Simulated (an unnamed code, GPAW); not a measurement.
# Ni2TeSe (model structure): what the settings do to the optical spectrum

Settings are changed, step by step, from a base run on Ni2TeSe (model structure). The structure is a model built here, which may or may not match a known phase. It was built so: 1 of the 2 Se atoms of the cell replaced by Te in the P6_3/mmc structure of NiSe. The cell is first relaxed with the unnamed code.

Main program and level: GPAW 26.7.0; DFT, RPBE, plane-wave PAW (GPAW data sets), scalar-relativistic, RPA, optical limit.

## Step 1: The structure

It takes space group P-6m2 (No. 187, hexagonal). Conventional cell: a = 3.783 Å, b = 3.783 Å, c = 5.534 Å, α = 90.00°, β = 90.00°, γ = 120.00°. Te has 6 Ni at 2.59 Å nearest. Nearest to Se lie 6 Ni at 2.59 Å. Ni has 3 Te at 2.59 Å and 3 Se at 2.59 Å and 2 Ni at 2.77 Å nearest. 1 of the 2 Se atoms of the cell replaced by Te in the P6_3/mmc structure of NiSe. Farther neighbours and most contacts between anions are not listed.

## Step 2: Relaxation

Spectra hang on bond lengths, so the cell is first brought to its minimum.

This step: DFT, RPBE, plane-wave PAW, default files, scalar-relativistic, relaxation (unnamed code).

input.yaml

```yaml
crystal:
  lattice:
    - [3.7828431571, 0.0, 0.0]
    - [-1.8914215785, 3.2760382725, 0.0]
    - [0.0, 0.0, 5.53400828]
  atoms:
    - { symbol: Te, position: [0.6666666667, 0.3333333333, 0.75] }
    - { symbol: Se, position: [0.3333333333, 0.6666666667, 0.25] }
    - { symbol: Ni, position: [0.0, 0.0, 0.5], spin: 1.0 }
    - { symbol: Ni, position: [0.0, 0.0, 0.0], spin: 1.0 }
magnetization:
  spin_polarized: true
kpoints:
  mp_grid: { grid: [7, 7, 4] }
scf:
  occupations: { method: fermi_dirac, width: 0.05 }
hamiltonian:
  xc: rpbe
output:
  forces: true
  stress: true
relax:
  f_tol: 0.02
  max_steps: 50
  cell: {}
```

The run is started by

```console
$ dft run input.yaml --threads 1 --pin off --max-ram 4096MiB --backend cpu --events-out ev --progress --plain --runs-dir out
```

Numbers of over 12 decimals in the logs are rounded to 6 here.

Log:

```text
Engine: dft, x86_64-unknown-linux-gnu
Pseudopotentials: kind: paw
Pseudopotential: Te, paw, valence charge 16, recommended cutoff 420 eV (normal), Te.paw
Pseudopotential: Se, paw, valence charge 16, recommended cutoff 420 eV (normal), Se.paw
Pseudopotential: Ni, paw, valence charge 18, recommended cutoff 420 eV (normal), Ni.paw
Functional definition: RPBE
[...]
- [3.910266, -2.983987883281797e-11, 0]
    - [-1.955133, 3.386389, 3.5137997473588504e-19]
    - [0, 5.935643993860115e-19, 5.315521]
  atoms:
    - { symbol: Te, position: [0.666667, 0.333333, 0.750000] }
    - { symbol: Se, position: [0.333333, 0.666667, 0.25] }
    - { symbol: Ni, position: [1.1384761489166815e-19, 2.2769522978634633e-19, 0.492715] }
    - { symbol: Ni, position: [-1.1384761489166831e-19, -2.276952297863454e-19, 0.00728457] }
[key lines of the parts left out:]
SCF converged after 11 iterations
Magnetization: -0.0000 μB (34.0000 up, 34.0000 down)
Free energy (F): -24154.021355 eV
Fermi energy:    13.718243 eV
P = ⅓ Tr σ = -0.0211 GPa (-0.211 kbar)
```

Wall time 74 s (1 thread of Intel Xeon 6975P-C (Granite Rapids), shared host); peak memory 0.46 GiB.

Relaxation path:

```tsv
step	energy less that of the first step (eV)	largest force component (eV/Å)	pressure (GPa)	volume (Å³)
1	0.0000	0.4211	3.42	68.58
2	-0.0941	0.1137	-0.57	70.87
3	-0.0986	0.0129	0.04	70.34
4	-0.0988	0.0064	-0.02	70.39
5*	-0.0990	0.0065	-0.02	70.39
```

Relaxation steps marked * repeat the geometry before them on a plane-wave basis chosen anew for their cell, so energy and pressure can jump there.

Forces are held to the 12 operations that the run works with; a distortion that breaks them can't arise in this run.

```tsv
conventional cell, symmetrised	before	after	change
a (Å)	3.783	3.910	+3.4 %
b (Å)	3.783	3.910	+3.4 %
c (Å)	5.534	5.316	-3.9 %
volume (Å³/atom)	17.15	17.60	+2.6 %
```

The atoms that moved most (Å, as changes of fractional coordinates times the final cell):

```tsv
atom	dx	dy	dz	length
Ni3	0.000	0.000	-0.039	0.039
Ni4	0.000	0.000	0.039	0.039
```

The relaxed structure:

```xyz
4
Lattice="3.9103 0.0000 0.0000 -1.9551 3.3864 0.0000 0.0000 0.0000 5.3155" Properties=species:S:1:pos:R:3 pbc="T T T"
Te    1.9551    1.1288    3.9866
Se    0.0000    2.2576    1.3289
Ni    0.0000    0.0000    2.6190
Ni    0.0000    0.0000    0.0387
```

The relaxation ends with a largest force component of 0.0065 eV/Å and a pressure of -0.02 GPa. The starting moments have collapsed: the run ends non-magnetic.

## Step 3: Ground state

First the ground state: is it a metal or has it a gap?

This step: DFT, RPBE, plane-wave PAW (GPAW data sets), scalar-relativistic, ground state (GPAW 26.7.0).

gs.py

```python
from ase import Atoms
from ase.dft.bandgap import bandgap
from gpaw import GPAW, PW, FermiDirac

atoms = Atoms(['Te', 'Se', 'Ni', 'Ni'],
              cell=[[3.910265638831, 0.000000000000, 0.000000000000],
                    [-1.955132819416, 3.386389378773, 0.000000000000],
                    [0.000000000000, 0.000000000000, 5.315520883100]],
              scaled_positions=[[0.666666666667, 0.333333333333, 0.750000000000],
                                [0.333333333333, 0.666666666667, 0.250000000000],
                                [0.000000000000, 0.000000000000, 0.492715426700],
                                [1.000000000000, 1.000000000000, 0.007284573300]],
              pbc=[True, True, True])
atoms.set_initial_magnetic_moments([0.0, 0.0, 1.0, 1.0])
atoms.calc = GPAW(mode=PW(450), xc='RPBE', kpts={'size': (7, 7, 4), 'gamma': True},
                  occupations=FermiDirac(0.05), maxiter=150, txt='gs.txt')
print('energy (eV)', atoms.get_potential_energy())
print('Fermi level (eV)', atoms.calc.get_fermi_level())
print('valence electrons', atoms.calc.get_number_of_electrons())
print('gap (eV)', bandgap(atoms.calc, output=None)[0])
print('direct gap (eV)', bandgap(atoms.calc, direct=True, output=None)[0])
print('moments', atoms.get_magnetic_moments().round(3).tolist())
atoms.calc.write('gs.gpw')
```

The run is started by

```console
$ OMP_NUM_THREADS=1 python gs.py
```

Log:

```text
__  _  _
 | _ |_)|_||  |
 |__||  | ||/\| - 26.7.0

Versions:
  Python: 3.12.14
  ASE:    3.29.0
  Numpy:  2.5.5
  Scipy:  1.18.1
  Libxc:  7.0.0

Input parameters:
  mode=PW(ecut=450.000000),
  kpts=MonkhorstPack(size=(7, 7, 4), gamma=True),
  maxiter=150,
  occupations=Occupations(name='fermi-dirac', width=0.05, fixmagmom=False),
  xc=XC(name='RPBE')

Diagonalizing LCAO Hamiltonian
Converting LCAO to pw mode

[...]
|         28 |        16.667 |     0.000 |        16.668 |     0.000 |
|        ... |               |           |               |           |
|         31 |        18.275 |     0.000 |        18.275 |     0.000 |

No gap
No difference between direct/indirect transitions

--- standard output ---
energy (eV) -20.148535
Fermi level (eV) 8.366491
valence electrons 44.0
gap (eV) 0.0
direct gap (eV) 0.0
moments [0.0, -0.0, 0.0, 0.0]
[key lines of the parts left out:]
Converged in 15 steps
Free energy:     -20.161959
dipole moment: (-6.841096, -14.103241, -9.571583)  # |e|*Ang
```

Numbers from this step:

| Quantity | Value |
| --- | --- |
| energy | -20.15 eV |
| Fermi energy | 8.366 eV |
| electrons | 44 |

There are states at the Fermi level within the smearing, so the occupations stay smeared and the carriers get a Drude term.

## Step 4: Bands for the response

At the fixed density, many empty bands are solved on the mesh of the response, since the spectrum sums over them.

This step: DFT, RPBE, plane-wave PAW (GPAW data sets), scalar-relativistic, bands at fixed density (GPAW 26.7.0).

nscf.py

```python
from ase.dft.bandgap import bandgap
from gpaw import GPAW, FermiDirac

calc = GPAW('gs.gpw').fixed_density(kpts={'size': (10, 10, 6), 'gamma': True}, nbands=63, convergence={'bands': 57},
                                    occupations=FermiDirac(0.05), txt='nscf.txt')
print('gap (eV)', bandgap(calc, output=None)[0])
print('direct gap (eV)', bandgap(calc, direct=True, output=None)[0])
print('top band over the Fermi level (eV)', min(calc.get_eigenvalues(kpt=k)[56] for k in range(len(calc.get_ibz_k_points()))) - calc.get_fermi_level())
calc.write('full.gpw', mode='all')
```

The run is started by

```console
$ OMP_NUM_THREADS=1 python nscf.py
```

Log:

```text
Diagonalizing LCAO Hamiltonian
Converting LCAO to pw mode
convergence criteria:
- Maximum integral of absolute [eigenst]ate change: 4e-08 eV^2 / valence electron
maximum number of iterations: 150

SCF iterations
|iter     |      energy | eigst |  dens |  magmom |
|iter:   1||             | +3.19 |       |  +0.0003|
|iter:   2||             | +2.25 |       |  +0.0003|
|iter:   3||             | +1.30 |       |  +0.0003|
[...]
|iter:  13||             | -6.54 |       |  +0.0003|
|iter:  14||             | -7.17 |       |  +0.0003|
|iter:  15||             | -7.56c|       |  +0.0003|
SCF steps: 15
  __  _  _
 | _ |_)|_||  |
 |__||  | ||/\| - 26.7.0

Versions:
  Python: 3.12.14
  ASE:    3.29.0
  Numpy:  2.5.5
  Scipy:  1.18.1
  Libxc:  7.0.0

Input parameters:
  mode=PW(ecut=450.000000),
  convergence={'bands': 57},
  gpts=array([20, 20, 27]),
  kpts=MonkhorstPack(size=(10, 10, 6), gamma=True),
  maxiter=150,
  nbands=63,
  occupations=Occupations(name='fermi-dirac', width=0.05, fixmagmom=False),
  parallel={},
  xc=XC(name='RPBE')

--- standard output ---
gap (eV) 0.0
direct gap (eV) 0.0
top band over the Fermi level (eV) 26.955678
```

## Step 5: Dielectric function, RPA

Local fields let the induced charge screen the field inside the cell, which as a rule lowers ε, most along directions where the density is uneven.

This step: DFT, RPBE, plane-wave PAW (GPAW data sets), scalar-relativistic, RPA, optical limit (GPAW 26.7.0).

df.py

```python
from gpaw.response.df import DielectricFunction

df = DielectricFunction('full.gpw', frequencies={'type': 'nonlinear', 'domega0': 0.03, 'omega2': 8},
                        ecut=50,
                        eta=0.1,
                        nbands=57,
                        rate=0.2,
                        txt='df.txt')
for direction in ['x', 'z']:
    df.get_dielectric_function(xc='RPA', direction=direction, filename=f'df_{direction}.csv')
```

The run is started by

```console
$ OMP_NUM_THREADS=1 python df.py
```

Log:

```text
Using integrator: PointIntegrator
NonLinearFrequencyDescriptor(from 0.000 to 94.979 eV, 536 points)
Nonperiodic BCs:  [False False False]
Using integrator: PointIntegrator
NonLinearFrequencyDescriptor(from 0.000 to 94.979 eV, 536 points)
Nonperiodic BCs:  [False False False]
Using integrator: PointIntegrator

Calculating chi0 body with:
    Ground state adapter containing:
    Number of spins: 2
    Number of kpoints: 600
    Number of irreducible kpoints: 72
    Number of completely occupied states: 18
    Number of partially occupied states: 24

[...]
Integral kind: spectral function wings

Calculating drude chi0 with:
    Number of frequency points:536
    Plasma frequency decay rate: 0.2 eV

    Ground state adapter containing:
    Number of spins: 2
    Number of kpoints: 600
    Number of irreducible kpoints: 72
    Number of completely occupied states: 18
    Number of partially occupied states: 24

Symmetries of q_c:
    Direct symmetries (Uq -> q): 6
    Indirect symmetries (TUq -> q): 6
In total 12 allowed symmetries.

72 groups of equivalent kpoints. 88.0% reduction.

Integral kind: intraband
Plasma frequency:
[[4.07-0.j 0.  -0.j 0.  +0.j]
 [0.  -0.j 4.07-0.j 0.  -0.j]
 [0.  +0.j 0.  -0.j 4.9 +0.j]]
```

The Im ε has structure finer than the step of the table below, so its rows give means over 1 eV, whole bins alone (the curve runs from 0.619 to 19.9 eV). Peaks (eV: height): E ∥ x 2.7: 10.4, 3.8: 9.28, 4.6: 9.37, 7.3: 6.91; E ∥ z 3.6: 12.5, 4.1: 10.3, 7.2: 6.34.

Sum at mesh points, not converged in k. Table of Im ε by photon energy; means over each step:

```tsv
photon energy (eV)	E ∥ x	E ∥ z
2	15.5	10.1
3	8.53	8.56
4	8.60	9.25
5	6.84	4.69
6	4.02	4.74
7	5.54	5.48
8	5.66	3.29
9	3.45	3.13
10	2.66	2.77
11	2.02	2.57
12	1.55	1.67
13	1.15	1.44
14	1.13	1.20
15	0.922	1.00
16	0.730	0.987
17	0.578	0.634
18	0.500	0.600
19	0.459	0.458
```

## Step 6: Carrier damping, 0.4 eV

The Drude term's damping is changed.

Changes to df.py since step 5:

```diff
@@ -6,5 +6,5 @@
                         nbands=57,
-                        rate=0.2,
+                        rate=0.4,
                         txt='df.txt')
-for direction in ['x', 'z']:
+for direction in ['x']:
     df.get_dielectric_function(xc='RPA', direction=direction, filename=f'df_{direction}.csv')
```

The run is started by

```console
$ OMP_NUM_THREADS=1 python df.py
```

Log:

```text
Using integrator: PointIntegrator
NonLinearFrequencyDescriptor(from 0.000 to 94.979 eV, 536 points)
Nonperiodic BCs:  [False False False]
Using integrator: PointIntegrator
NonLinearFrequencyDescriptor(from 0.000 to 94.979 eV, 536 points)
Nonperiodic BCs:  [False False False]
Using integrator: PointIntegrator

Calculating chi0 body with:
    Ground state adapter containing:
    Number of spins: 2
    Number of kpoints: 600
    Number of irreducible kpoints: 72
    Number of completely occupied states: 18
    Number of partially occupied states: 24

[...]
Integral kind: spectral function wings

Calculating drude chi0 with:
    Number of frequency points:536
    Plasma frequency decay rate: 0.4 eV

    Ground state adapter containing:
    Number of spins: 2
    Number of kpoints: 600
    Number of irreducible kpoints: 72
    Number of completely occupied states: 18
    Number of partially occupied states: 24

Symmetries of q_c:
    Direct symmetries (Uq -> q): 6
    Indirect symmetries (TUq -> q): 6
In total 12 allowed symmetries.

72 groups of equivalent kpoints. 88.0% reduction.

Integral kind: intraband
Plasma frequency:
[[4.07-0.j 0.  -0.j 0.  +0.j]
 [0.  -0.j 4.07-0.j 0.  -0.j]
 [0.  +0.j 0.  -0.j 4.9 +0.j]]
```

The runs together. The Im ε by photon energy; read off at these points:

```tsv
photon energy (eV)	base run	carrier damping, 0.4 eV
1.0	44.8	-
2.0	15.2	15.9
2.7	10.3	10.6
3.0	7.90	8.13
3.8	9.26	9.37
4.0	8.61	8.71
4.6	9.34	9.41
5.0	6.28	6.33
6.0	3.64	3.67
7.0	5.09	5.11
7.3	6.89	6.90
8.0	6.10	6.11
9.0	3.25	3.26
10.0	2.70	2.71
11.0	1.95	1.96
12.0	1.50	1.50
13.0	1.16	1.16
14.0	1.08	1.08
15.0	0.902	0.904
16.0	0.770	0.771
17.0	0.561	0.562
18.0	0.499	0.500
19.0	0.479	0.480
```

## Step 7: Fewer bands

The geometry of step 5 again, with the band count changed.

How many empty bands does the window need?

Changes to df.py since step 6:

```diff
@@ -5,4 +5,4 @@
                         eta=0.1,
-                        nbands=57,
-                        rate=0.4,
+                        nbands=33,
+                        rate=0.2,
                         txt='df.txt')
```

The run is started by

```console
$ OMP_NUM_THREADS=1 python df.py
```

Log:

```text
Using integrator: PointIntegrator
NonLinearFrequencyDescriptor(from 0.000 to 77.231 eV, 516 points)
Nonperiodic BCs:  [False False False]
Using integrator: PointIntegrator
NonLinearFrequencyDescriptor(from 0.000 to 77.231 eV, 516 points)
Nonperiodic BCs:  [False False False]
Using integrator: PointIntegrator

Calculating chi0 body with:
    Ground state adapter containing:
    Number of spins: 2
    Number of kpoints: 600
    Number of irreducible kpoints: 72
    Number of completely occupied states: 18
    Number of partially occupied states: 24

[...]
Integral kind: spectral function wings

Calculating drude chi0 with:
    Number of frequency points:516
    Plasma frequency decay rate: 0.2 eV

    Ground state adapter containing:
    Number of spins: 2
    Number of kpoints: 600
    Number of irreducible kpoints: 72
    Number of completely occupied states: 18
    Number of partially occupied states: 24

Symmetries of q_c:
    Direct symmetries (Uq -> q): 6
    Indirect symmetries (TUq -> q): 6
In total 12 allowed symmetries.

72 groups of equivalent kpoints. 88.0% reduction.

Integral kind: intraband
Plasma frequency:
[[4.07-0.j 0.  -0.j 0.  +0.j]
 [0.  -0.j 4.07-0.j 0.  -0.j]
 [0.  +0.j 0.  -0.j 4.9 +0.j]]
```

The runs together. Im ε against photon energy; read off at these points:

```tsv
photon energy (eV)	base run	fewer bands
1.00	44.8	44.8
1.50	25.9	25.9
2.00	15.2	15.2
2.50	8.92	8.94
2.66	10.4	10.4
3.00	7.90	7.93
3.50	8.60	8.57
3.81	9.27	9.21
4.00	8.61	8.56
4.50	8.39	8.33
4.61	9.36	9.31
5.00	6.28	6.26
5.50	4.87	4.87
6.00	3.64	3.65
6.50	4.77	4.75
7.00	5.09	5.04
7.32	6.91	6.83
7.50	6.20	6.15
8.00	6.10	6.12
8.50	4.56	4.61
9.00	3.25	3.29
9.50	2.58	2.60
10.00	2.70	2.69
10.50	2.52	2.56
11.00	1.95	-
11.50	1.90	-
12.00	1.50	-
12.50	1.26	-
13.00	1.16	-
13.50	1.12	-
14.00	1.08	-
14.50	1.08	-
15.00	0.902	-
15.50	0.814	-
16.00	0.770	-
16.50	0.651	-
17.00	0.561	-
17.50	0.537	-
18.00	0.499	-
18.50	0.458	-
19.00	0.479	-
19.50	0.423	-
```

The most distinct maxima of the Im ε (base run) lie at 2.66, 3.81, 4.61 and 7.32 eV, the highest at 2.66 eV. 

## Step 8: Local-field cutoff, 100 eV

The size of the dielectric matrix is changed.

df.py

```python
from gpaw.response.df import DielectricFunction

df = DielectricFunction('full.gpw', frequencies={'type': 'nonlinear', 'domega0': 0.03, 'omega2': 8},
                        ecut=100,
                        eta=0.1,
                        nbands=57,
                        rate=0.2,
                        txt='df.txt')
for direction in ['z']:
    df.get_dielectric_function(xc='RPA', direction=direction, filename=f'df_{direction}.csv')
```

The run is started by

```console
$ OMP_NUM_THREADS=1 python df.py
```

Log:

```text
Using integrator: PointIntegrator
NonLinearFrequencyDescriptor(from 0.000 to 94.979 eV, 536 points)
Nonperiodic BCs:  [False False False]
Using integrator: PointIntegrator
NonLinearFrequencyDescriptor(from 0.000 to 94.979 eV, 536 points)
Nonperiodic BCs:  [False False False]
Using integrator: PointIntegrator

Calculating chi0 body with:
    Ground state adapter containing:
    Number of spins: 2
    Number of kpoints: 600
    Number of irreducible kpoints: 72
    Number of completely occupied states: 18
    Number of partially occupied states: 24

[...]
Integral kind: spectral function wings

Calculating drude chi0 with:
    Number of frequency points:536
    Plasma frequency decay rate: 0.2 eV

    Ground state adapter containing:
    Number of spins: 2
    Number of kpoints: 600
    Number of irreducible kpoints: 72
    Number of completely occupied states: 18
    Number of partially occupied states: 24

Symmetries of q_c:
    Direct symmetries (Uq -> q): 6
    Indirect symmetries (TUq -> q): 6
In total 12 allowed symmetries.

72 groups of equivalent kpoints. 88.0% reduction.

Integral kind: intraband
Plasma frequency:
[[4.07-0.j 0.  -0.j 0.  +0.j]
 [0.  -0.j 4.07-0.j 0.  -0.j]
 [0.  +0.j 0.  -0.j 4.9 +0.j]]
```

The runs together. The Im ε by photon energy; read off at these points:

```tsv
photon energy (eV)	base run	local-field cutoff, 100 eV
1.00	42.3	42.3
1.50	20.4	20.5
2.00	8.79	8.84
2.50	6.83	6.86
3.00	7.57	7.54
3.50	12.3	12.2
4.00	9.56	9.54
4.07	10.2	10.2
4.50	5.69	5.69
5.00	4.83	4.84
5.50	3.55	3.55
6.00	4.55	4.52
6.39	6.22	6.17
6.50	5.76	5.72
7.00	5.25	5.20
7.15	6.31	6.27
7.50	3.94	3.94
8.00	3.29	3.27
8.50	2.76	2.75
9.00	3.77	3.76
9.50	2.50	2.49
10.00	3.22	3.18
10.50	2.69	2.69
11.00	2.70	2.71
11.50	1.94	1.97
12.00	1.44	1.45
12.50	1.80	1.82
13.00	1.37	1.39
13.50	1.29	1.30
14.00	1.25	1.27
14.50	1.08	1.08
15.00	0.924	0.921
15.50	1.10	1.09
16.00	1.05	1.05
16.50	0.707	0.706
17.00	0.570	0.571
17.50	0.653	0.654
18.00	0.626	0.627
18.50	0.505	0.508
19.00	0.455	0.457
19.50	0.409	0.410
```

The most distinct maxima of the Im ε (base run) lie at 3.55, 4.07 and 7.15 eV, the highest at 3.55 eV. 

## Step 9: Outcome

In words: The carriers' damping of 0.2 eV is typed, not computed; it shapes the response at the lowest energies. Spin-orbit coupling is left out although heavy atoms are present. The magnetic state comes from one start and need not be the lowest. In this version of GPAW the matrix elements of the optical limit are incomplete, which can lower ε − 1 by up to a tenth where first-row anions or d states rule, and shift it by more in d metals. GPAW's carrier term has the form −ωp²/(ω + i·rate)², which damps like twice the rate and fails at low energy, so the curves leave the lowest energies out. In the base run the sum runs over mesh points 0.20 Å⁻¹ apart with no interpolation, so peaks are partly noise of the mesh, and the Drude plasma energy, a sum over the Fermi surface, isn't converged. Besides steps told in other documents, this task had 1 step that the program refused or didn't finish; those not told in a step above aren't shown.

[Machine, clock and banner lines and Python warnings are left out of the logs.]

[Logs are printed without paths, hosts, clocks, repeated set-up lines and the standing remarks that a program may print on its own settings, such as how far it seeks lower states.]

[Hosts, paths, dates, database ids (printed as entryN), source tags and the programs' standing remarks are cut or masked in the printed files.]
